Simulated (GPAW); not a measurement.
Consider Cu2Se (Fm-3m).

```
Se Cu
1.0
     0.00000    2.90101    2.90101
     2.90101    0.00000    2.90101
     2.90101    2.90101    0.00000
Se Cu
1 2
Cartesian
  0.0000 0.0000 0.0000
  1.4505 1.4505 1.4505
  4.3515 4.3515 4.3515
```

Absorber: atom 1, with 8 Cu at 2.51 Å (cubic, site symmetry m-3m). Method: GPAW, LDA, excited-electron core hole (neutral cell), 18-atom cell with 7.1 Å between holes, 4×5×5 k points, dipole transitions, Gaussian full width 2.33 eV up to 4 eV, rising linearly to 3.5 eV at 25 eV.

Predict the near-edge structure at the Se K edge.

Main maxima up to 30 eV above the zero (height): 3.8 eV (2.03), 13.4 eV (0.96) and 23.6 eV (0.86). A K edge sees empty p states on the absorber. 

The Se K spectrum (energy from the lowest empty level; intensity scaled to a mean of 1 over the first 20 eV):

```csv
E (eV),intensity
-2.00,0.01
-1.25,0.07
-0.50,0.23
0.25,0.48
1.00,0.76
1.75,1.08
2.50,1.52
3.25,1.93
4.00,2.02
4.75,1.79
5.50,1.52
6.25,1.32
7.00,1.15
7.75,0.95
8.50,0.74
9.25,0.60
10.00,0.57
10.75,0.63
11.50,0.77
12.25,0.89
13.00,0.96
13.75,0.96
14.50,0.92
15.25,0.85
16.00,0.77
16.75,0.72
17.50,0.69
18.25,0.70
19.00,0.72
19.75,0.74
20.50,0.76
21.25,0.77
22.00,0.80
22.75,0.84
23.50,0.86
24.25,0.85
25.00,0.80
25.75,0.74
26.50,0.69
27.25,0.67
28.00,0.70
28.75,0.77
29.50,0.84
30.25,0.89
31.00,0.91
```

The script folds with a Gaussian, whereas the core hole's own line is a Lorentzian, so the onset is too steep and the first peak too high. The unit cell's mesh shows no gap over 0.35 eV. That is right for a metallic compound; for a small-gap or correlated insulator it would be the fault of the functional or of the assumed magnetic order, and the hole would be screened too well. The structure is a computed Materials Project entry and may be a hypothetical form.

What the underlying runs cost (GPAW, LDA, Cu2Se, cutoff 430 eV), all on 4 MPI ranks of Arm Neoverse V2, shared host:

| run | atoms | k-mesh | spectrum's k-mesh | empty bands | core hole | wall time |
| --- | --- | --- | --- | --- | --- | --- |
| SCF | 3 | 7×7×7 | – | – | – | 3.8 s |
| core-level spectrum | 18 | 4×4×4 | 4×5×5 | 177 | XCH | 9.8 min |

[Banner, clock and machine lines of the logs are left out without a mark of their own.]

[Logs are printed without paths, hosts, clocks, repeated set-up lines and the standing remarks that a program may print on its own settings, such as how far it seeks lower states.]

[Hosts, paths, dates, database ids (printed as entryN), source tags and the programs' standing remarks are cut or masked in the printed files.]

[Lists of maxima count a maximum above −3 eV only where it reaches 4 % of the highest in the window and stands out from its surroundings by 2 % of it (1.5 % where it reaches 55 %); shoulders and weaker maxima are passed over, and of the rest the first, up to two pre-edge ones and the few strongest are named.]
